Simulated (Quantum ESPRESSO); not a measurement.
# BaO (Fm-3m): a volume series of phonon spectra, part 2 of 9

Aim: how the vibrations of BaO shift with volume, and the expansion that follows.

Quantum ESPRESSO 7.5; DFT LDA, scalar-relativistic, plane waves, GBRV ultrasoft pseudopotentials.

So far. Step 2 (Probe on a coarse mesh): The start is under -1.8 GPa at this level and looks like an insulator or semiconductor on this mesh.

The database entry behind the starting cell differs from later determinations by our own check (about 0.7 % short), so it need not match the best structure at ambient conditions.

## (3) Relaxation

Phonons are second derivatives about a minimum, so cell and atoms are relaxed first, inside the symmetry of the start.

The input, relax.in:

```
&CONTROL
  calculation   = 'vc-relax'
  prefix        = 'x'
  outdir        = './tmp'
  pseudo_dir    = './pseudo'
  tprnfor       = .true.
  tstress       = .true.
  forc_conv_thr = 2.0d-05
  etot_conv_thr = 1.0d-07
  nstep         = 40
/
&SYSTEM
  ibrav       = 0
  nat         = 2
  ntyp        = 2
  ecutwfc     = 45.0
  ecutrho     = 270.0
  occupations = 'fixed'
  nbnd        = 10
/
&ELECTRONS
  conv_thr         = 1.0d-11
  mixing_beta      = 0.7
  electron_maxstep = 100
/
&IONS
/
&CELL
  press_conv_thr = 0.1
/
ATOMIC_SPECIES
 Ba    137.3270  Ba.upf
 O      15.9990  O.upf
CELL_PARAMETERS angstrom
     0.000000000    2.750000000    2.750000000
     2.750000000    0.000000000    2.750000000
     2.750000000    2.750000000    0.000000000
ATOMIC_POSITIONS crystal
 Ba     0.000000000   0.000000000   0.000000000
 O      0.500000000   0.500000000   0.500000000
K_POINTS automatic
 8 8 8 0 0 0
```

Command:

```bash
$ OMP_NUM_THREADS=1 mpirun -n 8 pw.x -nk 8 -in relax.in > relax.out
```

The log of the run:

```text
[banner, memory and clock lines left out]
Program PWSCF v.7.5

     Message from routine setup:
     using ibrav=0 with symmetry is DISCOURAGED, use correct ibrav instead

     G-vector sticks info

     bravais-lattice index     =            0
     lattice parameter (alat)  =       7.3493  a.u.
     unit-cell volume          =     280.6885 (a.u.)^3
     number of atoms/cell      =            2
     number of atomic types    =            2
     number of electrons       =        16.00
     number of Kohn-Sham states=           10
     kinetic-energy cutoff     =      45.0000  Ry
     charge density cutoff     =     270.0000  Ry
     scf convergence threshold =      1.0E-11
     mixing beta               =       0.7000
     number of iterations used =            8  plain     mixing
     energy convergence thresh.=      1.0E-07
     force convergence thresh. =      2.0E-05
     press convergence thresh. =      1.0E-01
     Exchange-correlation= SLA  PZ   NOGX NOGC
                           (   1   1   0   0   0   0   0)
     nstep                     =           40

     celldm(1)=   7.349310  celldm(2)=   0.000000  celldm(3)=   0.000000
     celldm(4)=   0.000000  celldm(5)=   0.000000  celldm(6)=   0.000000

     crystal axes: (cart. coord. in units of alat)
               a(1) = (   0.000000   0.707107   0.707107 )
               a(2) = (   0.707107   0.000000   0.707107 )
               a(3) = (   0.707107   0.707107   0.000000 )

     reciprocal axes: (cart. coord. in units 2 pi/alat)
               b(1) = ( -0.707107  0.707107  0.707107 )
               b(2) = (  0.707107 -0.707107  0.707107 )
               b(3) = (  0.707107  0.707107 -0.707107 )

     PseudoPot. # 1 for Ba read from file:
     ./pseudo/Ba.upf
     Pseudo is Ultrasoft + core correction, Zval = 10.0
     Using radial grid of  907 points,  7 beta functions with:
                l(1) =   0
                l(2) =   0
                l(3) =   1
                l(4) =   1
                l(5) =   2
                l(6) =   2
                l(7) =   3
     Q(r) pseudized with  6 coefficients,  rinner =    1.700   1.700   1.700
                                                       1.700   1.700   1.700
                                                       1.700

     PseudoPot. # 2 for O  read from file:
     ./pseudo/O.upf
     Pseudo is Ultrasoft + core correction, Zval =  6.0
     Using radial grid of  737 points,  5 beta functions with:
                l(1) =   0
                l(2) =   0
                l(3) =   1
                l(4) =   1
                l(5) =   2
     Q(r) pseudized with  8 coefficients,  rinner =    0.900   0.900   0.900
                                                       0.900   0.900

     atomic species   valence    mass     pseudopotential
     Ba               10.00   137.32700     Ba( 1.00)
     O                 6.00    15.99900     O ( 1.00)

     48 Sym. Ops., with inversion, found

   Cartesian axes

     site n.     atom                  positions (alat units)
         1        Ba     tau(   1) = (   0.0000000   0.0000000   0.0000000  )
         2        O      tau(   2) = (   0.7071068   0.7071068   0.7071068  )

     number of k points=    29
                       cart. coord. in units 2pi/alat
        k(    1) = (   0.0000000   0.0000000   0.0000000), wk =   0.0039062
        k(    2) = (   0.0883883   0.0883883  -0.0883883), wk =   0.0312500
        k(    3) = (   0.1767767   0.1767767  -0.1767767), wk =   0.0312500
        k(    4) = (   0.2651650   0.2651650  -0.2651650), wk =   0.0312500
        k(    5) = (  -0.3535534  -0.3535534   0.3535534), wk =   0.0156250
        k(    6) = (   0.1767767   0.0000000   0.0000000), wk =   0.0234375
        k(    7) = (   0.2651650   0.0883883  -0.0883883), wk =   0.0937500
        k(    8) = (   0.3535534   0.1767767  -0.1767767), wk =   0.0937500
        k(    9) = (  -0.2651650  -0.4419417   0.4419417), wk =   0.0937500
        k(   10) = (  -0.1767767  -0.3535534   0.3535534), wk =   0.0937500
        k(   11) = (  -0.0883883  -0.2651650   0.2651650), wk =   0.0937500
        k(   12) = (   0.0000000  -0.1767767   0.1767767), wk =   0.0468750
        k(   13) = (   0.3535534   0.0000000   0.0000000), wk =   0.0234375
        k(   14) = (   0.4419417   0.0883883  -0.0883883), wk =   0.0937500
        k(   15) = (  -0.1767767  -0.5303301   0.5303301), wk =   0.0937500
        k(   16) = (  -0.0883883  -0.4419417   0.4419417), wk =   0.0937500
[...]
Dense  grid:    20875 G-vectors     FFT dimensions: (  40,  40,  40)

     Smooth grid:    11575 G-vectors     FFT dimensions: (  32,  32,  32)

     Check: negative core charge=   -0.000002

     Initial potential from superposition of free atoms

     starting charge      15.9873, renormalised to      16.0000

     negative rho (up, down):  9.705E-02 0.000E+00
     Starting wfcs are   17 randomized atomic wfcs

     per-process dynamical memory:    32.1 Mb

     Self-consistent Calculation

     iteration #  1     ecut=    45.00 Ry     beta= 0.70
     Davidson diagonalization with overlap
     ethr =  1.00E-02,  avg # of iterations =  2.0

     negative rho (up, down):  9.242E-02 0.000E+00

     total energy              =    -102.49038081 Ry
     estimated scf accuracy    <       0.70297165 Ry

     iteration #  2     ecut=    45.00 Ry     beta= 0.70
     Davidson diagonalization with overlap
     ethr =  4.39E-03,  avg # of iterations =  4.0

     negative rho (up, down):  8.900E-02 0.000E+00

     total energy              =    -102.19814037 Ry
     estimated scf accuracy    <       3.83835140 Ry

     iteration #  3     ecut=    45.00 Ry     beta= 0.70
     Davidson diagonalization with overlap
     ethr =  4.39E-03,  avg # of iterations =  3.0

     negative rho (up, down):  8.882E-02 0.000E+00

     total energy              =    -102.87617887 Ry
     estimated scf accuracy    <       0.03757150 Ry

     iteration #  4     ecut=    45.00 Ry     beta= 0.70
     Davidson diagonalization with overlap
     ethr =  2.35E-04,  avg # of iterations =  1.5

     negative rho (up, down):  8.864E-02 0.000E+00

     total energy              =    -102.86758361 Ry
     estimated scf accuracy    <       0.02121800 Ry

     iteration #  5     ecut=    45.00 Ry     beta= 0.70
     Davidson diagonalization with overlap
     ethr =  1.33E-04,  avg # of iterations =  2.0

     negative rho (up, down):  8.902E-02 0.000E+00

     total energy              =    -102.87267500 Ry
     estimated scf accuracy    <       0.00201071 Ry

     iteration #  6     ecut=    45.00 Ry     beta= 0.70
     Davidson diagonalization with overlap
[...]
Ba               10.00   137.32700     Ba( 1.00)
     O                 6.00    15.99900     O ( 1.00)

     48 Sym. Ops., with inversion, found

   Cartesian axes

     site n.     atom                  positions (alat units)
         1        Ba     tau(   1) = (   0.0000000   0.0000000  -0.0000000  )
         2        O      tau(   2) = (   0.7017474   0.7017474   0.7017474  )

     number of k points=    29
                       cart. coord. in units 2pi/alat
[...]
k(   22) = (   0.3562535   0.1781268   0.0000000), wk =   0.0937500
        k(   23) = (  -0.2671901  -0.4453169   0.6234437), wk =   0.1875000
        k(   24) = (  -0.1781268  -0.3562535   0.5343803), wk =   0.0937500
        k(   25) = (  -0.1781268  -0.5343803   0.7125071), wk =   0.0937500
        k(   26) = (  -0.0890634  -0.4453169   0.6234437), wk =   0.1875000
        k(   27) = (   0.0000000  -0.3562535   0.5343803), wk =   0.0937500
        k(   28) = (  -0.7125071   0.1781268  -0.0000000), wk =   0.0468750
        k(   29) = (  -0.7125071   0.3562535  -0.0000000), wk =   0.0234375

     Dense  grid:    20395 G-vectors     FFT dimensions: (  40,  40,  40)

     Smooth grid:    11191 G-vectors     FFT dimensions: (  32,  32,  32)

     Check: negative core charge=   -0.000002

     Initial potential from superposition of free atoms

     starting charge      15.9873, renormalised to      16.0000

[...]
Starting wfcs are   17 randomized atomic wfcs

     per-process dynamical memory:    45.7 Mb

     Self-consistent Calculation

[...]
c_bands:  1 eigenvalues not converged
[...]
total energy              =    -102.87307405 Ry
[...]
iteration # 11     ecut=    45.00 Ry     beta= 0.70
     Davidson diagonalization with overlap
     ethr =  9.22E-11,  avg # of iterations =  4.0

[...]
total energy              =    -102.87307406 Ry
     estimated scf accuracy    <       0.00000001 Ry

     iteration # 12     ecut=    45.00 Ry     beta= 0.70
     Davidson diagonalization with overlap
     ethr =  6.59E-11,  avg # of iterations =  1.0

[...]
total energy              =    -102.87307406 Ry
     estimated scf accuracy    <          6.9E-09 Ry

     iteration # 13     ecut=    45.00 Ry     beta= 0.70
     Davidson diagonalization with overlap
     ethr =  4.31E-11,  avg # of iterations =  2.0

     negative rho (up, down):  8.876E-02 0.000E+00

     total energy              =    -102.87307406 Ry
     estimated scf accuracy    <          1.6E-10 Ry

     iteration # 14     ecut=    45.00 Ry     beta= 0.70
     Davidson diagonalization with overlap
     ethr =  1.00E-12,  avg # of iterations =  3.8

     negative rho (up, down):  8.876E-02 0.000E+00

     total energy              =    -102.87307406 Ry
     estimated scf accuracy    <          2.9E-11 Ry

     iteration # 15     ecut=    45.00 Ry     beta= 0.70
     Davidson diagonalization with overlap
     ethr =  1.83E-13,  avg # of iterations =  2.9

     negative rho (up, down):  8.876E-02 0.000E+00

     total energy              =    -102.87307406 Ry
     estimated scf accuracy    <          2.6E-11 Ry

     iteration # 16     ecut=    45.00 Ry     beta= 0.70
     Davidson diagonalization with overlap
     ethr =  1.65E-13,  avg # of iterations =  1.0

     negative rho (up, down):  8.876E-02 0.000E+00

     total energy              =    -102.87307406 Ry
     estimated scf accuracy    <          3.6E-11 Ry

     iteration # 17     ecut=    45.00 Ry     beta= 0.70
     Davidson diagonalization with overlap
     ethr =  1.65E-13,  avg # of iterations =  2.0

     negative rho (up, down):  8.876E-02 0.000E+00

     total energy              =    -102.87307406 Ry
     estimated scf accuracy    <          6.6E-13 Ry

     iteration # 18     ecut=    45.00 Ry     beta= 0.70
     Davidson diagonalization with overlap
     ethr =  1.00E-13,  avg # of iterations =  1.0

     negative rho (up, down):  8.876E-02 0.000E+00

     End of self-consistent calculation

          k = 0.0000 0.0000 0.0000 (  1411 PWs)   bands (ev):

[...]
k = 0.0891 0.0891-0.0891 (  1411 PWs)   bands (ev):

[...]
k = 0.1781 0.1781-0.1781 (  1396 PWs)   bands (ev):

[...]
k = 0.2672 0.2672-0.2672 (  1410 PWs)   bands (ev):

[...]
k = 0.1781-0.0000 0.0000 (  1411 PWs)   bands (ev):

[...]
k = 0.2672 0.0891-0.0891 (  1390 PWs)   bands (ev):

[...]
k = 0.3563 0.1781-0.1781 (  1397 PWs)   bands (ev):

[...]
k = 0.3563-0.0000 0.0000 (  1387 PWs)   bands (ev):

[...]
k = 0.4453 0.0891-0.0891 (  1398 PWs)   bands (ev):

[...]
k =-0.0891-0.4453 0.4453 (  1400 PWs)   bands (ev):

[...]
k =-0.0000-0.3563 0.3563 (  1388 PWs)   bands (ev):

[...]
k = 0.5344 0.0000-0.0000 (  1395 PWs)   bands (ev):

[...]
k =-0.0891-0.6234 0.6234 (  1388 PWs)   bands (ev):

[...]
k =-0.0000-0.5344 0.5344 (  1408 PWs)   bands (ev):

[...]
k =-0.7125 0.0000-0.0000 (  1388 PWs)   bands (ev):

[...]
k = 0.3563 0.1781 0.0000 (  1389 PWs)   bands (ev):

   -16.6068  -6.3920  -1.7052  -1.4633  -1.3579   7.2617   7.7072   8.3774
    12.3182  14.6452

          k =-0.2672-0.4453 0.6234 (  1395 PWs)   bands (ev):

   -16.5161  -6.5364  -1.9192  -1.7459  -1.3196   7.2644   7.5518   8.2360
    12.8444  14.8639

          k =-0.1781-0.3563 0.5344 (  1408 PWs)   bands (ev):

   -16.4777  -6.5978  -1.9421  -1.9210  -1.3054   7.1453   7.8505   7.9125
    13.6494  14.1829

          k =-0.1781-0.5344 0.7125 (  1387 PWs)   bands (ev):

   -16.4852  -6.3576  -2.3094  -1.9647  -1.5129   7.8562   8.1493   8.5160
    11.6670  15.3181

          k =-0.0891-0.4453 0.6234 (  1402 PWs)   bands (ev):

   -16.4465  -6.4053  -2.4909  -2.1139  -1.3663   7.4707   8.3809   8.5186
    12.4934  14.5728

          k = 0.0000-0.3563 0.5344 (  1394 PWs)   bands (ev):

   -16.4596  -6.4810  -2.3399  -2.0232  -1.2858   7.2530   7.9816   8.5807
    13.4602  13.7954

          k =-0.7125 0.1781-0.0000 (  1400 PWs)   bands (ev):

   -16.4355  -6.2497  -2.8100  -2.0676  -1.5764   7.9634   8.5928   8.8323
    11.4337  15.6220

          k =-0.7125 0.3563-0.0000 (  1424 PWs)   bands (ev):

   -16.4320  -6.3648  -2.4589  -2.4589  -1.2548   7.3507   8.6635   8.6635
    13.3288  13.3288

     highest occupied, lowest unoccupied level (ev):     8.9180   10.6510

!    total energy              =    -102.87307406 Ry
     estimated scf accuracy    <          3.2E-15 Ry

     The total energy is the sum of the following terms:
     one-electron contribution =      -8.79281684 Ry
     hartree contribution      =      14.12938511 Ry
     xc contribution           =     -35.08024300 Ry
     ewald contribution        =     -73.12939932 Ry

     convergence has been achieved in  18 iterations

     negative rho (up, down):  8.876E-02 0.000E+00

     Forces acting on atoms (cartesian axes, Ry/au):

     atom    1 type  1   force =    -0.00000000    0.00000000    0.00000000
     atom    2 type  2   force =     0.00000000   -0.00000000   -0.00000000

     Total force =     0.000000     Total SCF correction =     0.000000

     Computing stress (Cartesian axis) and pressure

     negative rho (up, down):  8.876E-02 0.000E+00
          total   stress  (Ry/bohr**3)                   (kbar)     P=        0.08
   0.00000054   0.00000000  -0.00000000            0.08        0.00       -0.00
   0.00000000   0.00000054   0.00000000            0.00        0.08        0.00
   0.00000000   0.00000000   0.00000054            0.00        0.00        0.08

     XML data file, charge density, pseudopotentials, collected wavefunctions
```

The job ended after 9.8 s (8 MPI ranks of Arm Neoverse V1, shared host; 78 s of CPU time).

Step by step:

| step | energy less that of the first step (eV) | largest force (eV/Å) | volume (Å³) |
| --- | --- | --- | --- |
| 1 | 0.0000 | 0.0000 | 41.59 |
| 2 | -0.0036 | 0.0000 | 41.20 |
| 3 | -0.0055 | 0.0000 | 40.63 |
| 4 | -0.0055 | 0.0000 | 40.66 |
| 5 | -0.0055 | 0.0000 | 40.66 |
| 6 | -0.0051 | 0.0000 | 40.66 |

| conventional cell, symmetrised | before | after | change |
| --- | --- | --- | --- |
| a (Å) | 5.500 | 5.458 | -0.8 % |
| b (Å) | 5.500 | 5.458 | -0.8 % |
| c (Å) | 5.500 | 5.458 | -0.8 % |
| volume (Å³/atom) | 20.80 | 20.33 | -2.3 % |

The relaxed structure:

```cif
data_structure
_symmetry_space_group_name_H-M 'P 1'
_symmetry_Int_Tables_number 1
_cell_length_a 3.8596
_cell_length_b 3.8596
_cell_length_c 3.8596
_cell_angle_alpha 60.000
_cell_angle_beta 60.000
_cell_angle_gamma 60.000
_cell_volume 40.66
loop_
_atom_site_label
_atom_site_type_symbol
_atom_site_fract_x
_atom_site_fract_y
_atom_site_fract_z
_atom_site_occupancy
Ba1 Ba 0.00000 0.00000 0.00000 1
O2 O 0.50000 0.50000 0.50000 1
```

Numbers from this step:

```
volume per atom   : 20.33 Å³
pressure          : 0.008 GPa
gap on the k-mesh : 1.733 eV
```

After the last step pw.x solved the final cell once more on a basis chosen for it, which moves the energy without moving the atoms.

[end of part 2 of 9]

[Logs are printed without paths, hosts, clocks, repeated set-up lines and the standing remarks that a program may print on its own settings, such as how far it seeks lower states.]

[Hosts, paths, dates, database ids (printed as entryN), source tags and the programs' standing remarks are cut or masked in the printed files.]

[A step with changed settings may run another functional than the one named; its input shows which.]

[Of the runs on displaced cells, only some may be shown.]
